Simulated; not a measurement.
# CaV2O6 (C2/m): V_Ca, q = +1, part 2 of 2

Aim: the structure, spin and electronic states of V_Ca in CaV2O6 (C2/m) with charge +1. The model is a cell of 36 host atoms with 1 Ca taken out.

Plane-wave PAW DFT, PBEsol; relaxation and single points of a defect supercell at fixed charge in a uniform background.

So far: The structure; Relaxation, PBEsol.

## Step 3: Levels and charges at this geometry

Level of this step: plane-wave PAW DFT, PBEsol; single point of a charged defect supercell on the structure relaxed with PBEsol.

Defect states can disperse in a cell of this size, so the energy is taken again at a 2×2×2 shifted mesh, on the relaxed structure. This run also reports how far each state near the gap is spread, and the spin density at the nuclei.

The sampling is now a 2×2×2 shifted mesh.

The input, qp1_M3.point/input.yaml:

```yaml
crystal:
  checkpoint: "../qp1_M3.relax.run"
  host: checkpoint
total_charge: 1
basis:
  ecutwfc: 420
  xc_grid: 2
hamiltonian:
  xc: pbesol
kpoints:
  mp_grid: { grid: [2, 2, 2], shift: [0.5, 0.5, 0.5] }
magnetization:
  spin_polarized: true
  initial_magnetization: 3
  spin_locking: { lock_magnetization: hard }
scf:
  occupations: { method: fermi_dirac, width: 0.01 }
  max_iter: 60
output:
  forces: true
  eigenvalues: true
  charged_corrections:
    epsilon: [[3.38, 0.0, 0.03], [0.0, 4.53, 0.0], [0.03, 0.0, 3.74]]
    static_epsilon: [[7.76, 0.0, 0.7], [0.0, 17.15, 0.0], [0.7, 0.0, 8.97]]
    defect_position: [0.5, 0.5, 0.5]
  eigenstates: { localisation: true }
  populations: true
  efg: {}
checkpoint:
  read: "../qp1_M3.relax.run"
  write: "../qp1_M3.point.run"
  compress: false
  write_wavefunctions: false
  write_every: 100000
```

Run with:

```
dft run input.yaml --threads 2 --pin off --max-ram 3768MiB --backend cpu --events-out ev --progress --plain --runs-dir out
```

Numbers of over 12 decimals in the logs are rounded to 6 here.

Log:

```text
[...]
crystal.checkpoint: the structure is that of <dir>, a `relax` run, at its step 9: its result, under pbesol at a charge of 1 e; 35 atoms read, 0 with a starting moment; crystal.structure_sha256 for this input is
[...]
Crystal: 35 atoms, lattice volume = 527.564 Å³
Basis set: ecut = 420 eV, 10307 PW (Γ), exchange–correlation on 108×160×150 points (8 copies of the dense FFT grid, shifted against one another)
Bands: 175, of which v1, the nominal top of the filled ones, is band 139 counted from 1 (138 counted from 0)
Symmetry: 1 space group operations
[...]
k-points: 4 of 8 (time reversal used)
[...]
Stability of the state it starts from, as read at its close in the collinear treatment: not read negative (Ritz values of 1 − χ₀K, real part plus size of imaginary part, from 0.91 to 0.96, by its mixing steps under no symmetry); [...]
Starting moments: Σ|m| = 3 μB on 35 of 35 sites; this step starts from the density that it was given
[...]
iter 1 solved again at ethr=2.43e-5 eV; its pass at ethr=3.10e-3 eV (dr2=6.74e-2 eV) is discarded
[...]
SCF iter  19: F=-41949.670366 eV  HF=-41949.670366 eV  |F-HF|=9.39e-10  |Δ(HF+E_count)|=   2.28e-9  Δρ=1.04e-6 (↑6.23e-7 ↓1.04e-6)  dr2=1.08e-8  dr2_m=1.44e-9  M=3.000 μB ∫|m|=4.061 μB  ethr=3.61e-11  ⟨swp⟩=3.0  Hψ=2721  notcnv=0
SCF 1 converged in 19 iterations: F = -41949.670366 eV  dr2 = 1.08e-8
[...]
SCF converged after 19 iterations
[...]
Magnetization: 3.0000 μB (140.0000 up, 137.0000 down)
Absolute magnetization: 4.0615 μB (∫|ρ↑−ρ↓|, with the PAW one-centre terms)
[...]
Per-site moments (μB) at R_I (Å): [(-0.000135802, 0.950292), (-0.000213096, 0.949985), (-6.12553977281358e-5, 0.948181), [... 32 left out ...]
Free energy (F): -41949.670366 eV
[...]
Internal energy: -41949.663309 eV  (E = F + TS)
E sigma→0 (E₀):  -41949.666838 eV
Entropy (-TS):   -0.007058 eV (-0.202 meV/atom)
Fermi energy:    2.760817 (↑ 4.144856, ↓ 2.760817) eV
[...]
--- Forces (eV/Å), atoms counted from 1 ---
  atom   1  Ca     0.00009819    -0.00669942    -0.00086226
  atom   2  Ca     0.00074676     0.00642410     0.00189323
  [... 2 atoms left out ...]
  atom   5  V      0.21508152    -0.05366229    -0.09933678
  [... 7 atoms left out ...]
  atom  13  O     -0.00263903     0.02065798    -0.04454543
  [... 4 atoms left out ...]
  atom  18  O      0.00273125    -0.03832396     0.03695779
  [... 1 atom left out ...]
  atom  20  O     -0.02383611    -0.00272187     0.04313595
  [... 2 atoms left out ...]
  atom  23  O      0.04754463     0.02253238     0.03059173
  [... 1 atom left out ...]
  atom  25  O     -0.13517074     0.01896865     0.04305294
  [... 2 atoms left out ...]
  atom  28  O     -0.03690956    -0.01928890    -0.01077154
  [... 2 atoms left out ...]
  atom  31  O      0.01658097     0.00603045    -0.04892872
  [... 2 atoms left out ...]
  atom  34  O      0.12313878    -0.01764870    -0.04016171
  [... 1 atom left out ...]
  max |Σ_I F_I| component: 1.48e-5 eV/Å
--- PAW observables at the nuclei: V_zz in 10²¹ V/m², potentials from the cell's mean, atoms counted from 1 ---
  atom   1  Ca V_zz =    -0.910841   η = 0.2386   by run symmetry: allowed
            electrostatic potential = -2212.321921 V   contact ρ = 41137.460598 e/Å³   contact ρ_s (e/Å³): all electrons +0.001192, valence +0.000924
  [... 6 lines on atoms farther from the defect left out ...]
  atom   5  V  V_zz =    -2.805868   η = 0.4951   by run symmetry: allowed
[...]
atom  13  O  V_zz =    +2.926459   η = 0.7536   by run symmetry: allowed
[...]
atom  18  O  V_zz =    +2.998411   η = 0.8557   by run symmetry: allowed
[...]
atom  20  O  V_zz =    +3.863638   η = 0.4098   by run symmetry: allowed
[...]
atom  23  O  V_zz =    +3.705875   η = 0.4954   by run symmetry: allowed
[...]
atom  25  O  V_zz =    -3.331082   η = 0.3864   by run symmetry: allowed
[...]
atom  28  O  V_zz =    +3.855278   η = 0.4133   by run symmetry: allowed
[...]
atom  31  O  V_zz =    +4.185782   η = 0.3221   by run symmetry: allowed
[...]
atom  34  O  V_zz =    -3.397362   η = 0.3787   by run symmetry: allowed
[...]
F Makov-Payne    = n/a  (the rows are of the electrons' constant alone; dft place-levels tells what screens the charge)
[...]
--- Band table (eV; the first three rows and the last of 8) ---
[...]
[... further k-points left out ...]
--- Löwdin populations: 35 sites ---
  site symbol       q [e]    m [muB]
     0     Ca      8.2636    -0.0018
     1     Ca      8.2654    -0.0013
  [... 2 atoms left out ...]
     4      V     11.6370    -0.0823
  [... 7 atoms left out ...]
    12      O      6.6491     0.0799
  [... 4 atoms left out ...]
    17      O      6.6509     0.0723
  [... 1 atom left out ...]
    19      O      6.4967     0.2225
  [... 2 atoms left out ...]
    22      O      6.4956     0.2132
  [... 1 atom left out ...]
    24      O      6.3120     0.2193
  [... 2 atoms left out ...]
    27      O      6.5020     0.2032
  [... 2 atoms left out ...]
    30      O      6.4971     0.2266
  [... 2 atoms left out ...]
    33      O      6.3110     0.2235
  [... 1 atom left out ...]
  spilling = 0.004856 (of n_electrons = 277.000000)
```

Wall time 1.9 min (2 threads of Arm Neoverse V2, shared host); peak memory 1.6 GiB; 3.8 min of CPU time.

Reading the cycles: dr2 is the Hartree energy of the density residual (eV), the measure of convergence; HF is the Harris–Foulkes estimate of the energy, which meets the free energy F at convergence.

Under PBEsol at a 2×2×2 shifted mesh the largest force component on this structure is 0.22 eV/Å, so it isn't at rest in these settings.

From eigenstates.tsv, first k-point; energies on the run's zero. The participation number counts the atoms that a state is spread over, of 35; bands count from 0.

```tsv
spin	band	energy (eV)	occupation	participation	largest share on	share
down	131	2.435	1.00	16.9	O23	0.10
down	132	2.542	1.00	15.5	O22	0.11
down	133	2.597	1.00	18.0	O34	0.09
down	134	2.654	1.00	18.4	O15	0.08
down	135	2.710	0.99	21.7	O19	0.07
down	136	2.737	0.92	17.9	O25	0.10
down	137	2.782	0.11	19.3	O13	0.08
down	138	2.879	0.00	17.7	O17	0.12
down	139	2.909	0.00	15.9	O14	0.12
down	140	5.747	0.00	8.3	V9	0.18
down	141	5.814	0.00	8.5	V6	0.19
up	134	2.328	1.00	19.0	O28	0.08
up	135	2.392	1.00	20.3	O26	0.08
up	136	2.441	1.00	20.5	O15	0.09
up	137	2.474	1.00	22.5	O33	0.07
up	138	2.502	1.00	17.5	O19	0.11
up	139	2.522	1.00	18.1	O18	0.09
up	140	5.758	0.00	8.1	V9	0.19
up	141	5.821	0.00	8.3	V6	0.19
up	142	5.888	0.00	12.0	V5	0.15
up	143	5.919	0.00	12.2	V7	0.13
up	144	5.955	0.00	8.3	V11	0.18
```

Valence electrons by atom (Löwdin), nearest atoms first, with the excess over far atoms of the same element, which can also hold differences between inequivalent host sites (the log counts sites from 0):

```tsv
atom	distance from the centre (Å)	electrons	excess
O34	2.29	6.311	-0.305
O25	2.29	6.312	-0.304
O23	2.61	6.496	-0.121
O20	2.61	6.497	-0.119
O31	2.62	6.497	-0.119
O28	2.63	6.502	-0.114
O18	3.45	6.651	0.035
O13	3.45	6.649	0.033
```

The largest moments in the atoms' spheres: O17 0.25, O14 0.24, O31 0.17, O20 0.16, O34 0.16, O25 0.16 μB.

Isotropic hyperfine couplings from the contact spin densities (Fermi contact term with core polarisation, no dipolar part), the largest:

```tsv
atom	isotope	distance from the centre (Å)	contact spin density (e/Å³)	A (MHz)
V11	51V	3.75	-0.0899	-5.2
V4	51V	3.75	-0.0885	-5.1
V7	51V	3.74	-0.0883	-5.1
V8	51V	3.75	-0.0860	-5.0
V10	51V	3.73	-0.0746	-4.3
V5	51V	3.72	-0.0741	-4.3
O17	17O	5.09	0.136	-4.1
O14	17O	5.09	0.129	-3.9
V9	51V	5.02	-0.0357	-2.1
V6	51V	5.00	-0.0340	-2.0
```

## Step 4: A variation

The first relaxation is repeated from another random start, with a change in its input.

The input, qp1_M3.try1/input.yaml:

```yaml
crystal:
  lattice:
    - [-1.64344355, 3.6165548, 6.97519453]
    - [8.76195196, 0.0, 7.19285333]
    - [10.40539551, 3.6165548, 0.2176588]
  atoms:
    - { symbol: Ca, position: [0.0, 0.0, 0.0] }
    - { symbol: Ca, position: [0.0, 0.0, 0.5] }
    - { symbol: Ca, position: [0.5, 0.5, 0.0] }
[... 4 atom lines left out ...]
    - { symbol: V, position: [0.71464272, 0.96012428, 0.78535728] }
    - { symbol: V, position: [0.28535728, 0.03987572, 0.21464272] }
[... 2 atom lines left out ...]
    - { symbol: V, position: [0.78535728, 0.53987572, 0.71464272] }
[... 1 atom line left out ...]
    - { symbol: O, position: [0.42206347, 0.18158981, 0.57793653] }
[... 4 atom lines left out ...]
    - { symbol: O, position: [0.57793653, 0.81841019, 0.42206347] }
[... 1 atom line left out ...]
    - { symbol: O, position: [0.24649445, 0.61793279, 0.25350555] }
[... 2 atom lines left out ...]
    - { symbol: O, position: [0.74649445, 0.11793279, 0.75350555] }
[... 1 atom line left out ...]
    - { symbol: O, position: [0.32032473, 0.42870279, 0.67967527] }
[... 2 atom lines left out ...]
    - { symbol: O, position: [0.25350555, 0.88206721, 0.24649445] }
[... 2 atom lines left out ...]
    - { symbol: O, position: [0.75350555, 0.38206721, 0.74649445] }
[... 2 atom lines left out ...]
    - { symbol: O, position: [0.67967527, 0.57129721, 0.32032473] }
    - { symbol: O, position: [0.67967527, 0.57129721, 0.82032473] }
  supercell: [1, 1, 1]
  defects: [{ vacancy: 3 }]
total_charge: 1
basis:
  ecutwfc: 420
  xc_grid: 2
hamiltonian:
  xc: pbesol
kpoints:
  mp_grid: { grid: [1, 1, 1], shift: [0.25, 0.25, 0.25] }
magnetization:
  spin_polarized: true
  initial_magnetization: 5
  spin_locking: { lock_magnetization: hard }
scf:
  occupations: { method: fixed }
  max_iter: 60
output:
  forces: true
  charged_corrections:
    epsilon: [[3.38, 0.0, 0.03], [0.0, 4.53, 0.0], [0.03, 0.0, 3.74]]
    static_epsilon: [[7.76, 0.0, 0.7], [0.0, 17.15, 0.0], [0.7, 0.0, 8.97]]
    defect_position: [0.5, 0.5, 0.5]
relax:
  f_tol: 0.02
  max_steps: 40
  random_displacement: { amplitude: 0.05, seed: 5181 }
```

Log:

```text
[...]
Crystal: 35 atoms, lattice volume = 527.564 Å³
Basis set: ecut = 420 eV, 10307 PW (Γ), exchange–correlation on 108×160×150 points (8 copies of the dense FFT grid, shifted against one another)
Bands: 176, of which v1, the nominal top of the filled ones, is band 139 counted from 1 (138 counted from 0)
Symmetry: 1 space group operations
k-points: 1
[...]
Starting moments: Σ|m| = 5 μB on 35 of 35 sites
[...]
SCF iter   1: F=—  HF=-41966.966315 eV  |F-HF|=—  |Δ(HF+E_count)|=         —  Δρ=7.70e-2 (↑6.64e-2 ↓7.70e-2)  dr2=1.97e2  dr2_m=1.13e0  M=5.000 μB ∫|m|=5.103 μB  β_m=0.30  ethr=3.10e-3  ⟨swp⟩=5.0  Hψ=1016  notcnv=0  defer=66
[...]
SCF iter  32: F=-41945.597873 eV  HF=-41945.597873 eV  |F-HF|=3.60e-8  |Δ(HF+E_count)|=   4.32e-7  Δρ=7.14e-6 (↑3.34e-6 ↓7.14e-6)  dr2=6.61e-7  dr2_m=5.20e-8  M=5.000 μB ∫|m|=5.552 μB  ethr=3.51e-9  ⟨swp⟩=2.0  Hψ=629  notcnv=0
SCF 1 converged in 32 iterations: F = -41945.597873 eV  dr2 = 6.61e-7
[...]
relax step   1: F+E_penalty+E_count = -41945.59787278 eV  Δ(F+E_penalty+E_count) = +0.000e0 eV  max|allowed force component| = 5.465e0 eV/Å  Δτ_max = 0.0000 Å  (32 SCF iters, dr2 threshold 1.00e-5 eV, accepted)
[...]
relax step   2: F+E_penalty+E_count = -41946.25425440 eV  Δ(F+E_penalty+E_count) = -6.564e-1 eV  max|allowed force component| = 2.772e0 eV/Å  Δτ_max = 0.0745 Å  (17 SCF iters, dr2 threshold 1.00e-4 eV, accepted)
[...]
relax step   5: F+E_penalty+E_count = -41946.66763756 eV  Δ(F+E_penalty+E_count) = +1.370e-2 eV  max|allowed force component| = 2.448e-1 eV/Å  Δτ_max = 0.1029 Å  (20 SCF iters, dr2 threshold 3.96e-6 eV, rejected (line search))
[...]
relax step  10: F+E_penalty+E_count = -41946.71942775 eV  Δ(F+E_penalty+E_count) = -1.313e-3 eV  max|allowed force component| = 2.888e-2 eV/Å  Δτ_max = 0.0247 Å  (20 SCF iters, dr2 threshold 4.06e-7 eV, accepted)
[...]
relax step  12: F+E_penalty+E_count = -41946.72075761 eV  Δ(F+E_penalty+E_count) = -3.029e-4 eV  max|allowed force component| = 1.940e-2 eV/Å  Δτ_max = 0.0058 Å  (17 SCF iters, accepted)
NSCF: frozen V_eff on 1 k-points
[...]
SCF converged after 17 iterations
[...]
Magnetization: 5.0000 μB (141.0000 up, 136.0000 down)
Absolute magnetization: 5.6016 μB (∫|ρ↑−ρ↓|, with the PAW one-centre terms)
[...]
Per-site moments (μB) at R_I (Å): [(-4.121923471596454e-5, 0.948199), (0.00169843, 0.949709), (0.00092858, 0.947659), [... 32 left out ...]
Free energy (F): -41946.720758 eV
[...]
Internal energy: -41946.720758 eV  (E = F + TS)
E sigma→0 (E₀):  -41946.720758 eV
Fermi energy:    4.274793 (↑ 5.767033, ↓ 2.714592) eV
[...]
--- Forces (eV/Å), atoms counted from 1 ---
  atom   1  Ca     0.00200896     0.00151620     0.00161244
  atom   2  Ca    -0.00072300     0.00224764     0.00629141
  atom   3  Ca     0.00276827    -0.00194568    -0.00084133
  atom   4  V      0.00205260    -0.00265336     0.01696877
  atom   5  V     -0.00889368     0.00115734     0.01006189
  atom   6  V     -0.00123678     0.00357789     0.01689153
  atom   7  V     -0.00326188    -0.00848186     0.00115037
  atom   8  V      0.00336528    -0.00309079    -0.00862427
[...]
atom  32  O      0.00383796     0.00059061     0.00159017
  atom  33  O     -0.01039058    -0.00178762     0.00322119
  atom  34  O     -0.00763172     0.00073499     0.00250873
  atom  35  O     -0.01388597     0.00101724     0.00544001
  max |Σ_I F_I| component: 1.66e-4 eV/Å
[...]
--- Band table (eV) ---
[...]
--- Relaxed structure (12 steps of the walk, 11 accepted, 0 SCFs on fresh bases) ---
  F+E_penalty+E_count = -41946.72075761 eV   max|allowed force component| = 1.940e-2 eV/Å
  atoms:
    - { symbol: Ca, position: [-0.003212, 0.003478, -0.009590] }
    - { symbol: Ca, position: [-0.003761, 0.000544, 0.505540] }
    - { symbol: Ca, position: [0.497348, 0.506888, 0.000917] }
    - { symbol: V, position: [0.219959, 0.443109, 0.289576] }
    - { symbol: V, position: [0.217891, 0.467040, 0.778108] }
    - { symbol: V, position: [0.716518, 0.966531, 0.278989] }
    - { symbol: V, position: [0.715927, 0.943915, 0.781176] }
    - { symbol: V, position: [0.284147, 0.047438, 0.214216] }
    - { symbol: V, position: [0.280762, 0.041706, 0.718862] }
    - { symbol: V, position: [0.777246, 0.540118, 0.222517] }
    - { symbol: V, position: [0.782212, 0.552538, 0.712902] }
    - { symbol: O, position: [0.426756, 0.182961, 0.068670] }
    - { symbol: O, position: [0.425092, 0.172868, 0.578530] }
    - { symbol: O, position: [0.926311, 0.663020, 0.075558] }
    - { symbol: O, position: [0.926544, 0.685167, 0.570086] }
    - { symbol: O, position: [0.070766, 0.320449, 0.427307] }
    - { symbol: O, position: [0.073725, 0.338226, 0.924556] }
    - { symbol: O, position: [0.574589, 0.829006, 0.421580] }
    - { symbol: O, position: [0.575092, 0.812156, 0.928810] }
[...]
- { symbol: O, position: [0.174677, 0.073179, 0.324781] }
    - { symbol: O, position: [0.185014, 0.082955, 0.822009] }
    - { symbol: O, position: [0.672473, 0.588928, 0.315872] }
    - { symbol: O, position: [0.669036, 0.588089, 0.815717] }
```

The job ended after 5.3 min (2 threads; peak memory 1.3 GiB).

The change under test: higher spin. Keys that steer the run, such as step limits, occupations and the start, can differ too, as the input shows.

Step by step:

```tsv
step	energy less that of the first step (eV)	largest force component (eV/Å)
1	0.0000	5.4646
2	-0.6564	2.7724
3	-0.9831	0.5208
4	-1.0835	0.2518
5	-1.0698	0.2448
6	-1.1123	0.0553
7	-1.1157	0.0481
8	-1.1177	0.0490
9	-1.1202	0.0314
10	-1.1216	0.0289
11	-1.1226	0.0231
12	-1.1229	0.0194
```

Relaxation step 5 was tried and not accepted.

The atoms that moved most (Å, from the sites as typed, ahead of the random displacement, the mean shift of all atoms taken out):

```tsv
atom	dx	dy	dz	length
O23	-0.344	0.217	-0.056	0.411
O27	-0.239	-0.022	-0.235	0.336
O20	-0.202	-0.186	-0.078	0.286
O17	0.207	-0.001	0.117	0.238
O30	0.184	0.019	-0.143	0.233
O31	0.134	0.151	0.105	0.228
O14	-0.194	0.012	-0.101	0.219
V7	-0.187	-0.005	-0.105	0.214
```

Final coordinates:

```xyz
35
Lattice="-1.6434 3.6166 6.9752 8.7620 0.0000 7.1929 10.4054 3.6166 0.2177" Properties=species:S:1:pos:R:3 pbc="T T T"
Ca   -0.0640   -0.0463    0.0005
Ca    5.2713    1.8147    0.0877
Ca    3.6335    1.8020    7.1153
V     6.5342    1.8428    4.7845
V    11.8306    3.6021    5.0485
V    10.1941    3.6003   12.0107
V    15.2224    5.4144   11.9532
V     2.1777    1.8024    2.3698
V     7.3841    3.6152    2.4148
V     5.7705    3.6157    9.3549
V    10.9738    5.4072    9.5856
O     1.6163    1.7917    4.3077
O     6.8359    3.6297    4.3344
O     5.0732    3.6233   11.2466
O    10.4126    5.4126   11.5152
O     7.1378    1.8013    2.8916
O    12.4627    3.6103    3.1483
O    10.7061    3.6027   10.0625
O    15.8356    5.4389   10.0553
O     7.4437    1.6165    6.1373
O    12.8194    3.6295    6.4456
O     2.4491    3.6013    6.1733
O     7.3021    5.6366    6.1594
O     4.9491    1.8583    5.2237
O    10.2548    3.5917    5.4568
O     8.6145    3.6115   12.4684
O    13.6216    5.3972   12.3110
O     9.9747    1.6354    8.2470
O    15.2149    3.5981    8.2009
O     4.8568    3.6298    7.9116
O    10.0101    5.5703    8.2684
O     3.7336    1.8063    1.8155
O     8.9761    3.6420    2.0661
O     7.3418    3.5744    8.9955
O    12.5411    5.3697    9.0742
```

With the change (higher spin) the relaxation ends 3.006 eV above the first.

The relaxation ends 32 meV an atom lower than the displaced start, with a largest force component of 0.019 eV/Å.

## Step 5: Results

| Item | Value |
| --- | --- |
| charge | +1 |
| total moment | 3.00 μB, locked in the input |
| energy gained in the first finished relaxation of this state as set up | 1.11 eV, from the randomly displaced start |
| largest displacement from the ideal sites | 0.31 Å |
| atoms nearest to the centre | O 2.29, O 2.29, O 2.61, O 2.61, O 2.62, O 2.63 Å |
| states at the filling edge | filled in part |
| largest moment in an atom's sphere | 0.25 μB on O17; 1 other comes within a tenth of that |

**Reading.** At charge +1 the cell relaxes by 1.11 eV from its start (a figure that depends in part on that start) in its first finished relaxation; after the last one (PBEsol) atoms stand up to 0.31 Å from the ideal sites. The energy fell by 1.108 eV from the randomly displaced start; against the sites as typed, O28 ends farthest off, by 0.31 Å, once the mean shift is taken out. Under PBEsol at a 2×2×2 shifted mesh, some levels at the filling edge are filled in part, under a smearing of 0.01 eV. Under PBEsol the spin or a carrier reads as spread out; as far as it is, those hyperfine couplings shrink as the cell grows and aren't those of a centre alone. With the change (higher spin) the relaxation ends 3.006 eV above the first. Limits: the images are only 7.2 Å apart; PBEsol makes the gap too small and tends to spread out bound carriers; force components of up to 0.22 eV/Å remain in a run at the final settings.

[Logs are printed without paths, hosts, clocks, repeated set-up lines and the standing remarks that a program may print on its own settings, such as how far it seeks lower states.]

[Hosts, paths, dates, database ids (printed as entryN), source tags and the programs' standing remarks are cut or masked in the printed files.]

[A defect's name tells the site on which it was built; relaxed atoms can leave that site.]

[For some hosts the program warned that the k-mesh of the response run may be too coarse for force constants and the static dielectric constant; such warnings are not shown here.]
